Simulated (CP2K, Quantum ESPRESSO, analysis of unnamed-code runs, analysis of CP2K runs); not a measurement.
# Levels of V_O (site 1) in SiO2 (P3_221), rung by rung (CP2K), part 2 of 2

We place the charge-transition levels of V_O (site 1) in SiO2 (P3_221) with atom-centred orbitals, then repeat the energies at other levels of method to see what holds. Model: a cell of 72 host atoms with 1 O taken out.

CP2K 2026.2; CP2K Gaussian and plane waves DFT, PBEsol, SR-DZVP basis, GTH potentials; charged supercells in a uniform background, point-charge correction with alignment at far sites; energies and band edges count from a defect-free reference that was run again at each level.

So far. Step 2 (Band edges): The gap at this level is 6.63 eV. The plane-wave run of the sampling test gives 5.89 eV with the same functional, on its own k-points and positions; whether basis, potentials, k-points or positions make the difference was not traced.

## Step 3: Relaxing each charge state (continued)

Level of this step: CP2K Gaussian and plane waves DFT, PBEsol, SR-DZVP basis, GTH potentials; relaxation of all atoms of a defect supercell at fixed charge in a uniform background (CP2K).

Relaxation path:

```csv
step,energy less that of the first step (eV)
0,0.0000
1,-0.7617
2,-0.8604
3,-0.8993
4,-0.9185
5,-0.9283
6,-0.9386
7,-0.9445
8,-0.9535
9,-0.9602
10,-0.9646
11,-0.9670
12,-0.9687
13,-0.9699
14,-0.9717
15,-0.9734
16,-0.9753
17,-0.9764
18,-0.9774
19,-0.9820
```

The atoms that moved most (Å, the mean shift of all atoms taken out):

```csv
atom,dx,dy,dz,length
O14,0.064,-0.199,0.236,0.315
O29,-0.123,-0.035,-0.066,0.144
O64,-0.085,0.099,-0.058,0.143
Si41,0.114,-0.055,-0.056,0.138
O10,0.070,-0.067,-0.095,0.136
O34,-0.132,0.016,0.021,0.135
O68,0.011,0.058,0.117,0.131
O69,-0.114,0.053,0.016,0.126
```

Neighbours of the ideal centre at the end:

```csv
atom,distance (Å)
Si6,1.653
Si56,1.694
O14,2.385
O64,2.582
O69,2.587
O52,2.613
O8,2.663
O48,2.679
```

Energies on the run's own zero. States near gap, by row:

```csv
spin,k,band,energy (eV),filled by count
up,0,185,1.351,1
up,0,186,1.384,1
up,0,187,1.435,1
up,0,188,1.448,1
up,0,189,2.09,1
up,0,190,6.285,0
up,0,191,8.147,0
up,0,192,8.618,0
up,0,193,8.702,0
down,0,184,1.278,1
down,0,185,1.356,1
down,0,186,1.387,1
down,0,187,1.439,1
down,0,188,1.45,1
down,0,189,3.429,0
down,0,190,7.293,0
down,0,191,8.169,0
down,0,192,8.931,0
```

Spin density in the bc plane at fractional x = 0.576, through the centre, with atoms of O within 0.45 Å of it.

Ten even steps from '_' (0.00 e/Å³) to '@' (0.18 e/Å³), each cell a mean:
```
________________________________________________
________________________________________________
________________________________________________
________________________________________________
________________________________________________
________________________________________________
________________________________________________
________________________________________________
________________________________________________
________________________________________________
________________....____________________________
______________--++==::..________________________
____________::##@@%%++--..______________________
____________::**%%%%##==::..____________________
______________::==****++--..____________________
________________..--====::______________________
__________________......________________________
________________________..==::__________________
__________________________::..__________________
__________________________....__________________
________________________________________________
________________________________________________
________________________________________________
________________________________________________
```
Columns run along b (8.5 Å), rows up along c (10.9 Å). Atoms in or near the plane, at fractional coordinates: O at (0.20, 0.11), O at (0.79, 0.06), O at (0.56, 0.23), O at (0.44, 0.95), O at (0.80, 0.56), O at (0.57, 0.72).

Electrostatic potential energy in the bc plane at fractional x = 0.576, through the centre, with atoms of O within 0.45 Å of it. With pseudopotentials it is smooth inside the atoms' cores, unlike the true potential.

Values in eV, 13 rows by 16 columns, each cell a mean:
```
  9   7   1 -10 -20 -11 -30 -34  -2   8   9   9   9   9   9   9
  8   3  -7   2   5   5  -2  -9  -2   3   7   9   9   9   8   8
  8   8   8   9   9   8   5   0  -5  -4   5   6   5  -3  -1   7
  9   9   9   9   9   9   8   5 -25 -37 -11 -14 -13  -2   4   9
  9   9   6  -2   3   7   9   9   4  -2  -7 -25 -24  -3   7   9
  9   8   2 -15 -14  -2   5   8   8   7   5   0 -20 -16   6  10
  9   7   0 -22 -35 -15   2   6   7   8   8   8   4   5   9   9
  8   4  -6  -4  -5   0   3   3   3   5   7   9   9   9   9   8
  7   5   0   5   7   6   2  -4  -4   2   6   8   8   5   5   7
  8   8   9   9   9   8   5   1 -21 -26  -3   0  -1  -5  -1   7
  9   9   8   5   8   8   8   7 -10 -19 -11 -28 -25  -3   6   9
 10   9  -4 -26  -4   4   7   9   9   6   0 -12 -19  -5   7   9
 10   8   2 -16 -27 -13   0   4   9   9   8   5 -10  -3   8  10
```
Columns run along b (8.5 Å; values clipped at the 3rd and 97th percentile), rows up along c (10.9 Å). Atoms in or near the plane, at fractional coordinates: O at (0.20, 0.11), O at (0.79, 0.06), O at (0.56, 0.23), O at (0.44, 0.95), O at (0.80, 0.56), O at (0.57, 0.72).

The states that were run, at the zone centre alone, on 1 thread of Arm Neoverse V1, shared host:

```csv
charge,moment (μB),outcome,structures computed,largest displacement of a host atom from its site (Å),lowest empty less highest filled level (eV)
0,0,converged,28,0.47,6.18
−1,1,not converged,-,-,-
+1,1,converged,20,0.31,1.34
+2,0,converged,39,1.35,5.57
```

Against the host's sites the lattice moves most at charge +2 (1.35 Å); the smallest move among the states is 0.31 Å.

## Step 4: Corrections and levels

A charged cell interacts with its images and the background. The point-charge term, screened by the static dielectric constant, takes that out, and the potential far from the defect is aligned with the host's. Chemical potentials: O (O2 molecule) and Si (diamond), run alike.

By state, in eV; the first energy still holds the atoms taken out or put in:

```csv
charge,moment (μB),"energy over the host, electrons at the valence top",point-charge term,potential shift at far sites,its spread,correction
0,0,437.909,0.000,-,-,0.000
+1,1,437.288,0.448,-0.145,0.052,0.303
+2,0,433.909,1.794,-0.480,0.419,0.834
```

Potentials at atomic sites for charge +1, some of the atoms; distances and the model charge refer to the site on which the defect was built:

```csv
atom,distance from that site (Å),potential less the host's (eV),point-charge model (eV)
Si6,1.653,-0.092,-1.005
O48,2.679,-0.481,-0.335
O49,3.540,0.005,-0.064
O26,4.132,-0.094,0.057
Si38,4.634,0.051,0.119
O51,4.887,0.029,0.138
O12,5.126,0.045,0.164
O62,5.420,0.025,0.118
O35,5.835,0.071,0.170
Si23,6.555,0.059,0.232
O63,7.320,0.053,0.230
```

Over the charge states the far sites scatter by a standard deviation of up to 0.42 eV about the model, a measure of how poorly the alignment is known.

Limit set by the element alone; other compounds of these elements are not counted. Chemical potentials from the elements' reference states: O 0.00 eV, Si -8.13 eV. Formation energies (O-rich), with the Fermi level at the valence top and at the conduction bottom (gap 6.63 eV):

```csv
charge,at valence top (eV),at conduction bottom (eV),correction included (eV)
+2,1.80,15.07,0.83
+1,4.65,11.28,0.30
0,4.97,4.97,0.00
```

| Fermi level (eV) | lowest formation energy (eV) |
| --- | --- |
| 0.00 | 1.80 |
| 0.60 | 3.01 |
| 1.21 | 4.21 |
| 1.81 | 4.97 |
| 2.41 | 4.97 |
| 3.01 | 4.97 |
| 3.62 | 4.97 |
| 4.22 | 4.97 |
| 4.83 | 4.97 |
| 5.43 | 4.97 |
| 6.03 | 4.97 |
| 6.63 | 4.97 |

Limit set by the element alone; other compounds of these elements are not counted. Chemical potentials from the elements' reference states: Si 0.00 eV, O -4.07 eV. Formation energies (Si-rich), with the Fermi level at the valence top and at the conduction bottom (gap 6.63 eV):

```csv
charge,at valence top (eV),at conduction bottom (eV),correction included (eV)
+2,-2.26,11.00,0.83
+1,0.58,7.22,0.30
0,0.90,0.90,0.00
```

```tsv
Fermi level (eV)	lowest formation energy (eV)
0.00	-2.26
0.60	-1.06
1.21	0.15
1.81	0.90
2.41	0.90
3.01	0.90
3.62	0.90
4.22	0.90
4.83	0.90
5.43	0.90
6.03	0.90
6.63	0.90
```

So at this level: (+2/+1) at 2.85 eV (3.38 without the correction) and (+1/0) at 0.32 eV (0.62 without the correction), in a gap of 6.63 eV. Charge +1 is not the lowest at any Fermi level, so the levels next to it are not crossed: the charge changes at (+2/0), 1.58 eV. At the zone centre alone a defect band is sampled at one point, which in cells of this size can move these levels by tenths of an eV or more.

## Step 5: CP2K, HSE06, UZH-DZVP, ADMM, with orbitals at the vacancy, Γ

PBEsol makes the gap too small and spreads bound carriers. HSE06 mixes in exact exchange, which the auxiliary density matrix method (ADMM) makes affordable here, with the basis and potentials made for hybrids (UZH-DZVP); a short PBE run supplies the starting orbitals and screens the integrals. The structures are kept, so only the electrons respond.

File defect.inp:

```
&GLOBAL
  PROJECT defect
  RUN_TYPE ENERGY
  PRINT_LEVEL LOW
&END GLOBAL
&FORCE_EVAL
  METHOD QS
  &DFT
    BASIS_SET_FILE_NAME BASIS_MOLOPT_UZH
    BASIS_SET_FILE_NAME BASIS_ADMM_UZH
    POTENTIAL_FILE_NAME POTENTIAL_UZH
    CHARGE 2
    &AUXILIARY_DENSITY_MATRIX_METHOD
      ADMM_TYPE ADMM2
      EXCH_CORRECTION_FUNC PBEX
    &END AUXILIARY_DENSITY_MATRIX_METHOD
    WFN_RESTART_FILE_NAME start-RESTART.wfn
    &MGRID
      CUTOFF 500
      REL_CUTOFF 45
      NGRIDS 5
    &END MGRID
    &QS
      METHOD GPW
      MIN_PAIR_LIST_RADIUS -1
      EPS_DEFAULT 1.0E-10
    &END QS
    &SCF
      SCF_GUESS RESTART
      EPS_SCF 1.0E-6
      MAX_SCF 16
      &OT ON
        MINIMIZER DIIS
        PRECONDITIONER FULL_SINGLE_INVERSE
        ENERGY_GAP 0.001
      &END OT
      &OUTER_SCF ON
        EPS_SCF 1.0E-6
        MAX_SCF 12
      &END OUTER_SCF
    &END SCF
    &XC
      &XC_FUNCTIONAL
        &HYB_GGA_XC_HSE06
        &END HYB_GGA_XC_HSE06
      &END XC_FUNCTIONAL
      &HF
        FRACTION 0.25
        &SCREENING
          EPS_SCHWARZ 1.0E-6
          SCREEN_ON_INITIAL_P T
        &END SCREENING
        &MEMORY
          MAX_MEMORY 1265
        &END MEMORY
        &INTERACTION_POTENTIAL
          POTENTIAL_TYPE SHORTRANGE
          OMEGA 0.11
        &END INTERACTION_POTENTIAL
      &END HF
    &END XC
    &PRINT
      &MULLIKEN ON
        &EACH
          QS_SCF 0
          GEO_OPT 0
          CELL_OPT 0
          MD 0
        &END EACH
        ADD_LAST NUMERIC
      &END MULLIKEN
      &MO_CUBES ON
        NHOMO 8
        NLUMO 5
        WRITE_CUBE F
        &EACH
          QS_SCF 0
          GEO_OPT 0
          CELL_OPT 0
          MD 0
        &END EACH
        ADD_LAST NUMERIC
      &END MO_CUBES
      &E_DENSITY_CUBE ON
        STRIDE 2 2 2
        &EACH
          QS_SCF 0
          GEO_OPT 0
          CELL_OPT 0
          MD 0
        &END EACH
        ADD_LAST NUMERIC
      &END E_DENSITY_CUBE
      &V_HARTREE_CUBE ON
        STRIDE 2 2 2
        &EACH
          QS_SCF 0
          GEO_OPT 0
          CELL_OPT 0
          MD 0
        &END EACH
        ADD_LAST NUMERIC
      &END V_HARTREE_CUBE
    &END PRINT
  &END DFT
  &SUBSYS
    &CELL
      A 9.8331156000 0.0000000000 0.0000000000
      B 0.0000000000 8.5157280000 0.0000000000
      C 0.0000000000 0.0000000000 10.8632506000
      PERIODIC XYZ
    &END CELL
    &COORD
      Si  1.3309450000 6.2563660000 1.9058950000
      Si  3.7645070000 2.0409490000 1.7637690000
      Si  1.2728530000 2.2080510000 0.0206540000
[... 3 atom lines left out ...]
      O   1.4385830000 7.4513610000 2.9735590000
[... 7 atom lines left out ...]
      O   0.4952340000 6.6801240000 0.5765050000
[... 33 atom lines left out ...]
      O   8.7023580000 5.4337770000 4.2748000000
[... 7 atom lines left out ...]
      Si  8.7146950000 6.5034490000 5.5049390000
[... 7 atom lines left out ...]
      O   7.7222610000 6.0262220000 6.7192530000
[... 4 atom lines left out ...]
      O   5.6116920000 4.8191850000 7.8819510000
[... 1 atom line left out ...]
      Og 5.6637860139 3.7230500000 4.8580619500
    &END COORD
    &KIND Og
      ELEMENT O
      BASIS_SET DZVP-MOLOPT-PBE0-GTH-q6
      BASIS_SET AUX_FIT admm-dz-q6
      GHOST T
    &END KIND
    &KIND Si
      BASIS_SET DZVP-MOLOPT-PBE0-GTH-q4
      POTENTIAL GTH-PBE0-q4
      BASIS_SET AUX_FIT admm-dz-q4
    &END KIND
    &KIND O
      BASIS_SET DZVP-MOLOPT-PBE0-GTH-q6
      POTENTIAL GTH-PBE0-q6
      BASIS_SET AUX_FIT admm-dz-q6
    &END KIND
    &PRINT
      &ATOMIC_COORDINATES ON
      &END ATOMIC_COORDINATES
      &CELL ON
      &END CELL
    &END PRINT
  &END SUBSYS
  &PRINT
    &FORCES ON
    &END FORCES
  &END PRINT
&END FORCE_EVAL
```

File start.inp:

```
&GLOBAL
  PROJECT start
  RUN_TYPE ENERGY
  PRINT_LEVEL LOW
&END GLOBAL
&FORCE_EVAL
  METHOD QS
  &DFT
    BASIS_SET_FILE_NAME BASIS_MOLOPT_UZH
    BASIS_SET_FILE_NAME BASIS_ADMM_UZH
    POTENTIAL_FILE_NAME POTENTIAL_UZH
    CHARGE 2
    &MGRID
      CUTOFF 500
      REL_CUTOFF 45
      NGRIDS 5
    &END MGRID
    &QS
      METHOD GPW
      EPS_DEFAULT 1.0E-10
    &END QS
    &SCF
      SCF_GUESS ATOMIC
      EPS_SCF 1.0E-4
      MAX_SCF 16
      &OT ON
        MINIMIZER DIIS
        PRECONDITIONER FULL_ALL
        ENERGY_GAP 0.001
      &END OT
      &OUTER_SCF ON
        EPS_SCF 1.0E-4
        MAX_SCF 12
      &END OUTER_SCF
    &END SCF
    &XC
      &XC_FUNCTIONAL PBE
      &END XC_FUNCTIONAL
    &END XC
    &PRINT
      &MULLIKEN ON
        &EACH
          QS_SCF 0
          GEO_OPT 0
          CELL_OPT 0
          MD 0
        &END EACH
        ADD_LAST NUMERIC
      &END MULLIKEN
      &MO_CUBES ON
        NHOMO 8
        NLUMO 5
        WRITE_CUBE F
        &EACH
          QS_SCF 0
          GEO_OPT 0
          CELL_OPT 0
          MD 0
        &END EACH
        ADD_LAST NUMERIC
      &END MO_CUBES
    &END PRINT
  &END DFT
  &SUBSYS
    &CELL
      A 9.8331156000 0.0000000000 0.0000000000
      B 0.0000000000 8.5157280000 0.0000000000
      C 0.0000000000 0.0000000000 10.8632506000
      PERIODIC XYZ
    &END CELL
    &COORD
      Si  1.3309450000 6.2563660000 1.9058950000
      Si  3.7645070000 2.0409490000 1.7637690000
      Si  1.2728530000 2.2080510000 0.0206540000
[... 3 atom lines left out ...]
      O   1.4385830000 7.4513610000 2.9735590000
[... 7 atom lines left out ...]
      O   0.4952340000 6.6801240000 0.5765050000
[... 33 atom lines left out ...]
      O   8.7023580000 5.4337770000 4.2748000000
[... 7 atom lines left out ...]
      Si  8.7146950000 6.5034490000 5.5049390000
[... 7 atom lines left out ...]
      O   7.7222610000 6.0262220000 6.7192530000
[... 4 atom lines left out ...]
      O   5.6116920000 4.8191850000 7.8819510000
[... 1 atom line left out ...]
      Og 5.6637860139 3.7230500000 4.8580619500
    &END COORD
    &KIND Og
      ELEMENT O
      BASIS_SET DZVP-MOLOPT-PBE0-GTH-q6
      GHOST T
    &END KIND
    &KIND Si
      BASIS_SET DZVP-MOLOPT-PBE0-GTH-q4
      POTENTIAL GTH-PBE0-q4
    &END KIND
    &KIND O
      BASIS_SET DZVP-MOLOPT-PBE0-GTH-q6
      POTENTIAL GTH-PBE0-q6
    &END KIND
    &PRINT
      &ATOMIC_COORDINATES ON
      &END ATOMIC_COORDINATES
      &CELL ON
      &END CELL
    &END PRINT
  &END SUBSYS
  &PRINT
    &FORCES ON
    &END FORCES
  &END PRINT
&END FORCE_EVAL
```

Launch:

```
$ OMP_NUM_THREADS=1 cp2k.psmp -i start.inp -o start.out
$ OMP_NUM_THREADS=1 cp2k.psmp -i defect.inp -o defect.out
```

Numbers of over 12 decimals in the logs are rounded to 6 here.

What it wrote:

```text
CP2K| version string:                                       CP2K version 2026.2
 CP2K| Input file name                                                defect.inp

[...]
GLOBAL| Basis set file name                                    BASIS_MOLOPT_UZH
 GLOBAL| Potential file name                                       POTENTIAL_UZH
[...]
GLOBAL| Project name                                                     defect
 GLOBAL| Run type                                                         ENERGY
[...]
GLOBAL| Total number of message passing processes                             1
 GLOBAL| Number of threads for this process                                    1
[...]
CELL| Volume [angstrom^3]:                                           909.646650
 CELL| Vector a [angstrom]:       9.833     0.000     0.000   |a| =     9.833116
 CELL| Vector b [angstrom]:       0.000     8.516     0.000   |b| =     8.515728
 CELL| Vector c [angstrom]:       0.000     0.000    10.863   |c| =    10.863251
 CELL| Angle (b,c), alpha [degree]:                                    90.000000
 CELL| Angle (a,c), beta  [degree]:                                    90.000000
 CELL| Angle (a,b), gamma [degree]:                                    90.000000
 CELL| Numerically orthorhombic:                                             YES
 CELL| Periodicity                                                           XYZ

[...]
TOTAL NUMBERS AND MAXIMUM NUMBERS

  Total number of            - Atomic kinds:                                   3
                             - Atoms:                                         72
                             - Shell sets:                                    72
[...]
Hartree-Fock Exchange energy:                               -36.144271

  Total energy:                                              -851.577767

  outer SCF iter =    1 RMS gradient =   0.62E-06 energy =       -851.5777668704
  outer SCF loop converged in   1 iterations or    9 steps

 The electron density is written in Cube    file format to the file:

 defect-ELECTRON_DENSITY-1_0.cube

 !-----------------------------------------------------------------------------!
                     Mulliken Population Analysis

 #  Atom  Element  Kind  Atomic population                           Net charge
       1     Si       1          2.590849                              1.409151
       2     Si       1          2.652440                              1.347560
       3     Si       1          2.647320                              1.352680
[...]
71     O        2          6.790475                             -0.790475
      72     O        3         -0.020581                              0.020581
 # Total charge                            376.000000                  2.000000

 !-----------------------------------------------------------------------------!

  Eigenvalues of the occupied subspace spin            1
 ---------------------------------------------
      -0.78917062     -0.78535159     -0.75643584     -0.75371936
      -0.75156106     -0.75091829     -0.74847896     -0.74678941
      -0.74421156     -0.74226144     -0.73980517     -0.73498544
[...]
0.00775011      0.00830718      0.01081298      0.01269101
 Fermi Energy [eV] :    0.345340

  Using OT eigensolver for additional unoccupied orbitals spin            1
  Lowest Eigenvalues of the unoccupied subspace spin            1
 -----------------------------------------------------
 OT| Eigensolver reached convergence in 157 iterations
       0.27268836      0.30430570      0.33868176      0.34843209
       0.35934798

 HOMO - LUMO gap [eV] :    7.074888

 ENERGY| Total FORCE_EVAL ( QS ) energy [hartree]           -851.577767
```

By state, in eV; the first energy still holds the atoms taken out or put in:

```csv
charge,moment (μB),"energy over the host, electrons at the valence top",point-charge term,potential shift at far sites,its spread,correction
0,0,439.022,0.000,-,-,0.000
+1,1,437.496,0.448,-0.132,0.052,0.317
+2,0,433.319,1.794,-0.483,0.446,0.827
```

Against the first level the gap goes from 6.63 to 7.94 eV, and the level that moves most, (+1/0), from 0.32 to 1.21 eV; counted from the conduction bottom it moves by 0.41 eV, so it follows the conduction band more closely, by this count alone (no common zero is set between the two levels of method). Charge +1 is not the lowest at any Fermi level, so the levels next to it are not crossed: the charge changes at (+2/0), 2.44 eV.

## Step 6: Side by side

Gap and levels in eV, each above its own valence top:

```csv
level of method,gap,(+2/+1),(+1/0),runs
"CP2K, PBEsol, SR-DZVP, with orbitals at the vacancy, Γ",6.63,2.85,0.32,relaxations
"CP2K, HSE06, UZH-DZVP, ADMM, with orbitals at the vacancy, Γ",7.94,3.67,1.21,single points
```

Formation energies in eV with the Fermi level at the valence top and the elements as references, each run at its own level:

```csv
level of method,+2,+1,0
"CP2K, PBEsol, SR-DZVP, with orbitals at the vacancy, Γ",1.80,4.65,4.97
"CP2K, HSE06, UZH-DZVP, ADMM, with orbitals at the vacancy, Γ",0.29,3.96,5.17
```

## Step 7: Summary of results

| Quantity | Value |
| --- | --- |
| gap of the host (CP2K, PBEsol) | 6.63 eV |
| gap with HSE06 | 7.94 eV |
| level (plus 2/0), CP2K, PBEsol, SR-DZVP, with orbitals at the vacancy, Γ | 1.58 eV above the valence top |
| level (plus 2/0), CP2K, HSE06, UZH-DZVP, ADMM, with orbitals at the vacancy, Γ | 2.44 eV above the valence top |

In words: At the level trusted most (CP2K, HSE06, UZH-DZVP, ADMM, with orbitals at the vacancy, Γ) the charge changes at 2.44 eV (+2/0) above the valence top, in a gap of 7.94 eV. Charge −1 was not obtained at that level, so the range of the outermost state is not bounded on that side. HSE06, with its own basis and potentials, opens the gap by 1.31 eV, and the levels move by 0.82 to 0.89 eV against the valence top (levels between neighbouring charges, crossed or not); a relaxation under the hybrid, not done here, would move them further. Runs with Quantum ESPRESSO plane-wave DFT, PBEsol, PseudoDojo 0.4.1 SR PBEsol standard potentials (one or more hit the time limit) were made too; they are left aside, since no levels on a mended reference were formed for them. CP2K warns that the screened exchange reaches further than half the cell and that total energies may suffer; neither this nor the small auxiliary basis was tested against a larger cell or plane waves, so the hybrid's gap and levels are rough. Not obtained: charge −1 with moment 1 μB (not converged). The formation energy turns negative for some Fermi levels (Si-rich), which would push the Fermi level away from there. Only the charges 0, +1 and +2 were placed; others may be stable too. With its standard share of exact exchange, a screened hybrid still makes the gap of so wide-gap an insulator too small, which bears on the distance of the levels from both edges. What this leaves open: sampling at the zone centre alone can move energies of charged and open-shell states by tenths of an eV or more in cells of this size; the images are only 8.5 Å apart; where a gas molecule sets a chemical potential or the host's formation energy, its binding is uncorrected.

[Logs are printed without paths, hosts, clocks, repeated set-up lines and the standing remarks that a program may print on its own settings, such as how far it seeks lower states.]

[Hosts, paths, dates, database ids (printed as entryN), source tags and the programs' standing remarks are cut or masked in the printed files.]

[For some hosts the program warned that the k-mesh of the response run may be too coarse for force constants and the static dielectric constant; such warnings are not shown here.]

[Charge tables in the logs are Mulliken or Hirshfeld populations, whose sizes and signs can differ; where basis functions stand at a vacancy, SIESTA counts their charge against the missing atom's valence.]

[In relaxation paths of CP2K, step 0 can be the structure after the first move, since the trajectory file begins there, and the last row can be the final structure solved once more.]
